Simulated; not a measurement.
**Ba_Al (−1) in a 80-atom cell of Al2O3 (R-3c)**

Aim: the structure, spin and electronic states of Ba_Al in Al2O3 (R-3c) with charge −1. The model is a cell of 80 host atoms with 1 Al taken out and 1 Ba put in.

Main program and level: unnamed code; plane-wave PAW DFT, PBEsol; relaxation and single points of a defect supercell at fixed charge in a uniform background.

**1. The starting structure**

The cell holds 80 atoms: 31 Al, 1 Ba and 48 O. Cell: a = 10.278 Å, b = 10.278 Å, c = 10.278 Å, α = 55.3°, β = 55.3°, γ = 55.3°. It derives from Al2O3 (space group R-3c). Nearest the centre at fractional (0.426, 0.426, 0.426): Ba2 at 0.00 Å, O49 at 1.86 Å, O20 at 1.86 Å, O26 at 1.86 Å, O47 at 1.97 Å, O25 at 1.97 Å, O18 at 1.97 Å, Al1 at 2.66 Å. The cell carries charge −1.

Known beforehand: the electronic dielectric constant, (3.29, 3.29, 3.26), and the static one, (9.66, 9.66, 11.75), from a response run on this crystal (DFPT, PBEsol) at that run's own cell.

The cell's shortest repeat is 9.5 Å.

**2. Relaxing the atoms, PBEsol**

Each atom starts 0.05 Å or so off its site in a random direction: a symmetric start keeps its symmetry, and would miss off-centre moves and Jahn–Teller distortions. Forces are taken at one point at (¼, ¼, ¼). The cell holds 1 electron more than the neutral one, with a uniform background that keeps it neutral on the whole.

qm1.relax/input.yaml reads:

```yaml
crystal:
  lattice:
    - [4.77330533, 2.75586912, 8.67524507]
    - [-4.77330533, 2.75586912, 8.67524507]
    - [0.0, -5.51173823, 8.67524507]
  atoms:
    - { symbol: Al, position: [0.3239766, 0.3239766, 0.3239766] }
    - { symbol: Ba, position: [0.4260234, 0.4260234, 0.4260234] }
    - { symbol: Al, position: [0.0739766, 0.0739766, 0.0739766] }
    - { symbol: Al, position: [0.1760234, 0.1760234, 0.1760234] }
    - { symbol: O, position: [0.22208415, 0.02791585, 0.375] }
    - { symbol: O, position: [0.47208415, 0.125, 0.27791585] }
    - { symbol: O, position: [0.02791585, 0.375, 0.22208415] }
    - { symbol: O, position: [0.375, 0.22208415, 0.02791585] }
    - { symbol: O, position: [0.125, 0.27791585, 0.47208415] }
    - { symbol: O, position: [0.27791585, 0.47208415, 0.125] }
    - { symbol: Al, position: [0.3239766, 0.3239766, 0.8239766] }
    - { symbol: Al, position: [0.4260234, 0.4260234, 0.9260234] }
    - { symbol: Al, position: [0.0739766, 0.0739766, 0.5739766] }
    - { symbol: Al, position: [0.1760234, 0.1760234, 0.6760234] }
    - { symbol: O, position: [0.22208415, 0.02791585, 0.875] }
    - { symbol: O, position: [0.47208415, 0.125, 0.77791585] }
    - { symbol: O, position: [0.02791585, 0.375, 0.72208415] }
    - { symbol: O, position: [0.375, 0.22208415, 0.52791585] }
    - { symbol: O, position: [0.125, 0.27791585, 0.97208415] }
    - { symbol: O, position: [0.27791585, 0.47208415, 0.625] }
    - { symbol: Al, position: [0.3239766, 0.8239766, 0.3239766] }
    - { symbol: Al, position: [0.4260234, 0.9260234, 0.4260234] }
    - { symbol: Al, position: [0.0739766, 0.5739766, 0.0739766] }
    - { symbol: Al, position: [0.1760234, 0.6760234, 0.1760234] }
    - { symbol: O, position: [0.22208415, 0.52791585, 0.375] }
    - { symbol: O, position: [0.47208415, 0.625, 0.27791585] }
    - { symbol: O, position: [0.02791585, 0.875, 0.22208415] }
    - { symbol: O, position: [0.375, 0.72208415, 0.02791585] }
    - { symbol: O, position: [0.125, 0.77791585, 0.47208415] }
    - { symbol: O, position: [0.27791585, 0.97208415, 0.125] }
    - { symbol: Al, position: [0.3239766, 0.8239766, 0.8239766] }
    - { symbol: Al, position: [0.4260234, 0.9260234, 0.9260234] }
    - { symbol: Al, position: [0.0739766, 0.5739766, 0.5739766] }
    - { symbol: Al, position: [0.1760234, 0.6760234, 0.6760234] }
    - { symbol: O, position: [0.22208415, 0.52791585, 0.875] }
    - { symbol: O, position: [0.47208415, 0.625, 0.77791585] }
    - { symbol: O, position: [0.02791585, 0.875, 0.72208415] }
    - { symbol: O, position: [0.375, 0.72208415, 0.52791585] }
    - { symbol: O, position: [0.125, 0.77791585, 0.97208415] }
    - { symbol: O, position: [0.27791585, 0.97208415, 0.625] }
    - { symbol: Al, position: [0.8239766, 0.3239766, 0.3239766] }
    - { symbol: Al, position: [0.9260234, 0.4260234, 0.4260234] }
    - { symbol: Al, position: [0.5739766, 0.0739766, 0.0739766] }
    - { symbol: Al, position: [0.6760234, 0.1760234, 0.1760234] }
    - { symbol: O, position: [0.72208415, 0.02791585, 0.375] }
    - { symbol: O, position: [0.97208415, 0.125, 0.27791585] }
    - { symbol: O, position: [0.52791585, 0.375, 0.22208415] }
    - { symbol: O, position: [0.875, 0.22208415, 0.02791585] }
    - { symbol: O, position: [0.625, 0.27791585, 0.47208415] }
    - { symbol: O, position: [0.77791585, 0.47208415, 0.125] }
    - { symbol: Al, position: [0.8239766, 0.3239766, 0.8239766] }
    - { symbol: Al, position: [0.9260234, 0.4260234, 0.9260234] }
    - { symbol: Al, position: [0.5739766, 0.0739766, 0.5739766] }
    - { symbol: Al, position: [0.6760234, 0.1760234, 0.6760234] }
    - { symbol: O, position: [0.72208415, 0.02791585, 0.875] }
    - { symbol: O, position: [0.97208415, 0.125, 0.77791585] }
    - { symbol: O, position: [0.52791585, 0.375, 0.72208415] }
    - { symbol: O, position: [0.875, 0.22208415, 0.52791585] }
    - { symbol: O, position: [0.625, 0.27791585, 0.97208415] }
    - { symbol: O, position: [0.77791585, 0.47208415, 0.625] }
    - { symbol: Al, position: [0.8239766, 0.8239766, 0.3239766] }
    - { symbol: Al, position: [0.9260234, 0.9260234, 0.4260234] }
    - { symbol: Al, position: [0.5739766, 0.5739766, 0.0739766] }
    - { symbol: Al, position: [0.6760234, 0.6760234, 0.1760234] }
    - { symbol: O, position: [0.72208415, 0.52791585, 0.375] }
    - { symbol: O, position: [0.97208415, 0.625, 0.27791585] }
    - { symbol: O, position: [0.52791585, 0.875, 0.22208415] }
    - { symbol: O, position: [0.875, 0.72208415, 0.02791585] }
    - { symbol: O, position: [0.625, 0.77791585, 0.47208415] }
    - { symbol: O, position: [0.77791585, 0.97208415, 0.125] }
    - { symbol: Al, position: [0.8239766, 0.8239766, 0.8239766] }
    - { symbol: Al, position: [0.9260234, 0.9260234, 0.9260234] }
    - { symbol: Al, position: [0.5739766, 0.5739766, 0.5739766] }
    - { symbol: Al, position: [0.6760234, 0.6760234, 0.6760234] }
    - { symbol: O, position: [0.72208415, 0.52791585, 0.875] }
    - { symbol: O, position: [0.97208415, 0.625, 0.77791585] }
    - { symbol: O, position: [0.52791585, 0.875, 0.72208415] }
    - { symbol: O, position: [0.875, 0.72208415, 0.52791585] }
    - { symbol: O, position: [0.625, 0.77791585, 0.97208415] }
    - { symbol: O, position: [0.77791585, 0.97208415, 0.625] }
  host:
    repeats: [2, 2, 2]
    atoms:
      - { symbol: Al, position: [0.6479532, 0.6479532, 0.6479532] }
      - { symbol: Al, position: [0.8520468, 0.8520468, 0.8520468] }
      # ... 8 more atoms of the perfect host
total_charge: -1
basis:
  ecutwfc: 420
  xc_grid: 2
hamiltonian:
  xc: pbesol
  pseudopotentials: { kind: paw, paw: { folder: soft_1 }, xc_functional: pbe }
kpoints:
  mp_grid: { grid: [1, 1, 1], shift: [0.25, 0.25, 0.25] }
scf:
  occupations: { method: fixed }
  max_iter: 100
output:
  forces: true
  charged_corrections:
    epsilon: [3.29, 3.29, 3.26]
    static_epsilon: [9.66, 9.66, 11.75]
    defect_position: [0.426023, 0.426023, 0.426023]
relax:
  f_tol: 0.02
  max_steps: 80
  random_displacement: { amplitude: 0.05, seed: 5198 }
checkpoint:
  write: "../qm1.relax.run"
  compress: false
  write_wavefunctions: true
  write_every: 100000
```

Started as:

```sh
$ dft run input.yaml --threads 4 --pin off --max-ram 7536MiB --backend cpu --events-out ev --progress --plain --runs-dir out
```

Numbers of over 12 decimals in the logs are rounded to 6 here.

Output:

```text
[... repeated set-up lines and file paths are left out, and long positions are rounded to six places ...]
Engine: dft, aarch64-unknown-linux-gnu
Pseudopotentials: kind: paw
Pseudopotential: Al, paw, valence charge 3, recommended cutoff 420 eV (normal), soft_1/Al.paw
Pseudopotential: Ba, paw, valence charge 10, recommended cutoff 420 eV (normal), soft_1/Ba.paw
Pseudopotential: O, paw, valence charge 6, recommended cutoff 420 eV (normal), soft_1/O.paw
Functional definition: PBEsol
  exchange = pbesol_x
  correlation = pbesol_c
Crystal: 80 atoms, lattice volume = 684.717 Å³
Basis set: ecut = 420 eV, 13355 PW (Γ), exchange–correlation on 144×144×144 points (8 copies of the dense FFT grid, shifted against one another)
Bands: 276, of which v1, the nominal top of the filled ones, is band 196 counted from 1 (195 counted from 0)
Symmetry: 1 space group operations
k-points: 1
Non-local potential: Al, projectors of the file, l = 0: 2, l = 1: 2, l = 2: 1
Non-local potential: Ba, projectors of the file, l = 0: 3, l = 1: 2, l = 2: 2, l = 3: 2
Non-local potential: O, projectors of the file, l = 0: 2, l = 1: 2, l = 2: 1
PAW form: soft (Blöchl's): semilocal exchange-correlation on the pseudo side does not see the compensation charge
PAW frozen core: Al, regenerated for the run's functional, and the local potential with it (the file was generated under x = pbe(κ = 0.804, μ = 0.219515), c = pbe(β = 0.066725))
PAW frozen core: Ba, regenerated for the run's functional, and the local potential with it (the file was generated under x = pbe(κ = 0.804, μ = 0.219515), c = pbe(β = 0.066725))
PAW frozen core: O, regenerated for the run's functional, and the local potential with it (the file was generated under x = pbe(κ = 0.804, μ = 0.219515), c = pbe(β = 0.066725))
PAW one-centre angular grid: Al, 110 points (default); XC on 64 Gauss nodes
PAW one-centre angular grid: Ba, 194 points (default); XC on 64 Gauss nodes
PAW one-centre angular grid: O, 110 points (default); XC on 64 Gauss nodes
Initial density: superposition of atomic densities (chi_scale 0.1, normalization cell, long waves kept (reshape's long-wave potential 0.23 eV rms))
Initial wavefunctions: pseudopotential atomic-orbital guess
Functional: x = pbesol(κ = 0.804, μ = 0.123457), c = pbesol(β = 0.046)
SCF iter   1: F=—  HF=-49173.702462 eV  |F-HF|=—  |Δ(HF+E_count)|=         —  Δρ=1.17e-1  dr2=1.32e2  ethr=3.10e-3  ⟨swp⟩=8.0  Hψ=866  notcnv=0  defer=77
preconditioner: auto → Resta (q_TF=auto, 2.486 Å⁻¹)  ε∞=3.4  [insulator: Δε(μ)=5.660 eV  Ē_g=18.029 eV  n_scr=174 (ndim 8)  ℏωp=28.0 eV  f_vac=0.000  ε∞_Penn≈3.4]
SCF iter   2: F=—  HF=-49137.334154 eV  |F-HF|=—  |Δ(HF+E_count)|=    3.64e1  Δρ=4.27e-2  dr2=1.65e1  ethr=3.10e-3  ⟨swp⟩=4.0  Hψ=498  notcnv=0  defer=78
SCF iter   3: F=—  HF=-49132.722223 eV  |F-HF|=—  |Δ(HF+E_count)|=    4.61e0  Δρ=1.80e-2  dr2=1.84e0  ethr=3.10e-3  ⟨swp⟩=4.0  Hψ=490  notcnv=0  defer=78
SCF iter   4: F=—  HF=-49132.267935 eV  |F-HF|=—  |Δ(HF+E_count)|=   4.54e-1  Δρ=4.94e-3  dr2=1.19e-1  ethr=4.69e-4  ⟨swp⟩=3.0  Hψ=482  notcnv=0  defer=78
SCF iter   5: F=—  HF=-49132.262137 eV  |F-HF|=—  |Δ(HF+E_count)|=   5.80e-3  Δρ=2.22e-3  dr2=2.46e-2  ethr=3.03e-5  ⟨swp⟩=4.0  Hψ=437  notcnv=0  defer=78
SCF iter   6: F=—  HF=-49132.258543 eV  |F-HF|=—  |Δ(HF+E_count)|=   3.59e-3  Δρ=5.11e-4  dr2=1.42e-3  ethr=6.27e-6  ⟨swp⟩=2.0  Hψ=399  notcnv=0  defer=78
SCF iter   7: F=—  HF=-49132.259367 eV  |F-HF|=—  |Δ(HF+E_count)|=   8.24e-4  Δρ=1.76e-4  dr2=1.84e-4  ethr=3.62e-7  ⟨swp⟩=2.0  Hψ=424  notcnv=0  defer=78
SCF iter   8: F=—  HF=-49132.259371 eV  |F-HF|=—  |Δ(HF+E_count)|=   4.52e-6  Δρ=7.63e-5  dr2=2.99e-5  ethr=4.70e-8  ⟨swp⟩=2.0  Hψ=394  notcnv=0  defer=78
SCF iter   9: F=-49132.259368 eV  HF=-49132.259369 eV  |F-HF|=4.95e-7  |Δ(HF+E_count)|=   2.48e-6  Δρ=1.59e-5  dr2=1.82e-6  ethr=2.55e-9  ⟨swp⟩=4.0  Hψ=788  notcnv=0
SCF 1 converged in 9 iterations: F = -49132.259368 eV  dr2 = 1.82e-6
  greatest PAW one-centre occupation: 0.970 electrons in one spin orbital (limit 2), on the Ba atom at site 1 (counted from 0), in its partial waves of l = 0
relax step   1: F+E_penalty+E_count = -49132.25936826 eV  Δ(F+E_penalty+E_count) = +0.000e0 eV  max|allowed force component| = 1.737e1 eV/Å  Δτ_max = 0.0000 Å  (9 SCF iters, dr2 threshold 1.00e-5 eV, accepted)
[... the SCF cycles and remarks between the steps are left out from here to the last step ...]
relax step   2: F+E_penalty+E_count = -49143.99837690 eV  Δ(F+E_penalty+E_count) = -1.174e1 eV  max|allowed force component| = 9.039e0 eV/Å  Δτ_max = 0.1948 Å  (6 SCF iters, dr2 threshold 1.00e-4 eV, accepted)
relax step   3: F+E_penalty+E_count = -49149.36225506 eV  Δ(F+E_penalty+E_count) = -5.364e0 eV  max|allowed force component| = 2.667e0 eV/Å  Δτ_max = 0.1949 Å  (6 SCF iters, dr2 threshold 1.00e-4 eV, accepted)
relax step   4: F+E_penalty+E_count = -49151.07000653 eV  Δ(F+E_penalty+E_count) = -1.708e0 eV  max|allowed force component| = 1.037e0 eV/Å  Δτ_max = 0.1958 Å  (6 SCF iters, dr2 threshold 1.00e-4 eV, accepted)
relax step   5: F+E_penalty+E_count = -49151.52875466 eV  Δ(F+E_penalty+E_count) = -4.587e-1 eV  max|allowed force component| = 3.045e-1 eV/Å  Δτ_max = 0.2000 Å  (6 SCF iters, dr2 threshold 9.37e-5 eV, accepted)
relax step   6: F+E_penalty+E_count = -49151.54674679 eV  Δ(F+E_penalty+E_count) = -1.799e-2 eV  max|allowed force component| = 5.051e-2 eV/Å  Δτ_max = 0.0223 Å  (5 SCF iters, dr2 threshold 7.99e-6 eV, accepted)
SCF iter   1: F=—  HF=-49151.547051 eV  |F-HF|=—  |Δ(HF+E_count)|=         —  Δρ=2.23e-4  dr2=3.53e-4  ethr=7.76e-7  ⟨swp⟩=4.0  Hψ=541  notcnv=0  defer=78
SCF iter   2: F=—  HF=-49151.546947 eV  |F-HF|=—  |Δ(HF+E_count)|=   1.05e-4  Δρ=1.13e-4  dr2=9.15e-5  ethr=9.00e-8  ⟨swp⟩=2.0  Hψ=429  notcnv=0  defer=78
SCF iter   3: F=—  HF=-49151.547389 eV  |F-HF|=—  |Δ(HF+E_count)|=   4.42e-4  Δρ=4.15e-5  dr2=8.05e-6  ethr=2.33e-8  ⟨swp⟩=2.0  Hψ=354  notcnv=0  defer=75
SCF iter   4: F=—  HF=-49151.547387 eV  |F-HF|=—  |Δ(HF+E_count)|=   1.79e-6  Δρ=1.07e-5  dr2=5.24e-7  ethr=2.05e-9  ⟨swp⟩=3.0  Hψ=373  notcnv=0  defer=75
SCF iter   5: F=-49151.547387 eV  HF=-49151.547387 eV  |F-HF|=1.86e-8  |Δ(HF+E_count)|=   2.54e-8  Δρ=2.37e-6  dr2=3.19e-8  ethr=2.55e-11  ⟨swp⟩=4.0  Hψ=819  notcnv=0
SCF 7 converged in 5 iterations: F = -49151.547387 eV  dr2 = 3.19e-8
relax step   7: F+E_penalty+E_count = -49151.54738708 eV  Δ(F+E_penalty+E_count) = -6.403e-4 eV  max|allowed force component| = 8.202e-3 eV/Å  Δτ_max = 0.0039 Å  (5 SCF iters, accepted)
NSCF: frozen V_eff on 1 k-points
the band table was solved once a step of the walk had ended and its energy, with any forces and stress, was formed, with the checks that follow a solve (1429 applications of the Hamiltonian). They found nothing against the state; [...]
SCF converged after 5 iterations
Free energy (F): -49151.547387 eV
Harris-Foulkes:  -49151.547387 eV  (|F-HF|=1.86e-8)
Internal energy: -49151.547387 eV  (E = F + TS)
E sigma→0 (E₀):  -49151.547387 eV
Fermi energy:    9.281147 eV
--- Per-component energies (eV) ---
  E_band       = 592.626673
  E_kinetic    = 9285.516848
  E_local      = -15690.748612  (includes V_loc(G=0)·N_el)
  E_nonlocal   = 2927.107113
  E_hartree    = 5944.152517
  E_xc         = -4860.814172
  E_vxc        = -5541.294872  (∫ρ·V_xc dr)
  E_paw        = -26842.171477  (= ΣΔE_a)
  E_vpaw       = -2276.288783  (= ΣTr[D̂ρ^β])
  E_aug_tail   = 0.038102  (compensation charges beyond the density's cutoff)
  E_ewald      = -19917.066274
  E_core_change = 2.438568  (= ΣΔE_core)
  E_smearing   = -0.000000  (= −TS)
  E_closure    = 0.000000  (closes the sum)
  E_deformation_potential = -19.220096  (in the stress; not in F)
  Σ components = -49151.547387   (vs F -49151.547387, Δ=0.00e0)
--- Forces (eV/Å), atoms counted from 1 ---
  atom   1  Al    -0.00010404    -0.00007242     0.00082992
  atom   2  Ba     0.00007719     0.00001251     0.00820085
  [... 15 atoms left out ...]
  atom  18  O      0.00141436    -0.00162716    -0.00253027
  [... 1 atom left out ...]
  atom  20  O     -0.00178070    -0.00166676     0.00357501
  [... 4 atoms left out ...]
  atom  25  O     -0.00215194    -0.00022720    -0.00231006
  atom  26  O     -0.00061037     0.00220279     0.00355452
  [... 20 atoms left out ...]
  atom  47  O      0.00084000     0.00208748    -0.00250863
  [... 1 atom left out ...]
  atom  49  O      0.00199067    -0.00027163     0.00352622
  [... 3 atoms left out ...]
  atom  53  Al    -0.00020305     0.00165621     0.00172794
  [... 9 atoms left out ...]
  atom  63  Al    -0.00137010    -0.00114122     0.00170082
  [... 17 atoms left out ...]
  max |Σ_I F_I| component: 7.43e-5 eV/Å
--- Charged-cell corrections in eV (Makov–Payne, q = -1.000 e, ε = [9.660, 9.660, 11.750]) ---
  F (periodic)     = -49151.547387  (uncorrected; the corrections below are reported, never added to it)
  E_corr1          = +0.228800  (monopole, q²α_M/2ε̄L, of the cell on which ε is isotropic)
  F Makov-Payne    = -49151.318587  (F + E_corr1; no measured alignment; for a localised charge, not one spread in a band: unchecked)
  no potential alignment in this run, which stands beside a crystal: run the host's input off dft write-host-input, and read the two finished runs by dft place-levels (neither reads a slab, a wire or a sheet, whose cell leaves a vacuum)
--- Band table (eV) ---
  k-point 0: bands = ["-14.8885", "-11.2037", "-10.7078", "-10.3452", [... 268 left out ...] "20.7261", "20.8395", "20.9156", "20.9656"]
--- Relaxed structure (7 steps of the walk, 7 accepted, 0 SCFs on fresh bases) ---
  F+E_penalty+E_count = -49151.54738708 eV   max|allowed force component| = 8.202e-3 eV/Å
  atoms:
    - { symbol: Al, position: [0.328274, 0.328782, 0.328533] }
    - { symbol: Ba, position: [0.448754, 0.449260, 0.449014] }
    [... 15 atoms left out ...]
    - { symbol: O, position: [0.379311, 0.202108, 0.530052] }
    [... 1 atom left out ...]
    - { symbol: O, position: [0.222747, 0.470321, 0.683490] }
    [... 4 atoms left out ...]
    - { symbol: O, position: [0.201599, 0.530300, 0.379573] }
    - { symbol: O, position: [0.469812, 0.683739, 0.223008] }
    [... 20 atoms left out ...]
    - { symbol: O, position: [0.529792, 0.379821, 0.201859] }
    [... 1 atom left out ...]
    - { symbol: O, position: [0.683234, 0.223252, 0.470071] }
    [... 3 atoms left out ...]
    - { symbol: Al, position: [0.578479, 0.066517, 0.571974] }
    [... 9 atoms left out ...]
    - { symbol: Al, position: [0.571715, 0.578991, 0.066267] }
    [... 17 atoms left out ...]
```

The job ended after 53 s (4 threads of Arm Neoverse V2, shared host; peak memory 1.4 GiB; 3.2 min of CPU time).

Step by step:

```csv
step,energy less that of the first step (eV),largest force component (eV/Å)
1,0.0000,17.3714
2,-11.7390,9.0389
3,-17.1029,2.6670
4,-18.8106,1.0373
5,-19.2694,0.3045
6,-19.2874,0.0505
7,-19.2880,0.0082
```

The atoms that moved most (Å, from the sites as typed, ahead of the random displacement, the mean shift of all atoms taken out):

```csv
atom,dx,dy,dz,length
Ba2,0.000,0.000,0.598,0.598
O49,0.541,0.021,0.013,0.542
O20,-0.252,-0.479,0.013,0.542
O26,-0.289,0.458,0.013,0.542
O25,-0.107,-0.075,-0.118,0.176
O18,0.118,-0.055,-0.118,0.176
O47,-0.012,0.130,-0.118,0.176
O76,-0.119,-0.078,-0.035,0.147
```

The largest force component ends at 0.0082 eV/Å, within the tolerance of 0.02 eV/Å. The energy fell by 19.29 eV, counted from the randomly displaced start.

Neighbours of Ba2 at the end:

```csv
atom,distance (Å)
O20,2.215
O26,2.215
O49,2.215
O47,2.576
O18,2.576
O25,2.576
O38,2.846
O65,2.846
O57,2.846
```

(Part 1 of 2 ends here.)

[Logs are printed without paths, hosts, clocks, repeated set-up lines and the standing remarks that a program may print on its own settings, such as how far it seeks lower states.]

[Hosts, paths, dates, database ids (printed as entryN), source tags and the programs' standing remarks are cut or masked in the printed files.]

[A defect's name tells the site on which it was built; relaxed atoms can leave that site.]

[For some hosts the program warned that the k-mesh of the response run may be too coarse for force constants and the static dielectric constant; such warnings are not shown here.]
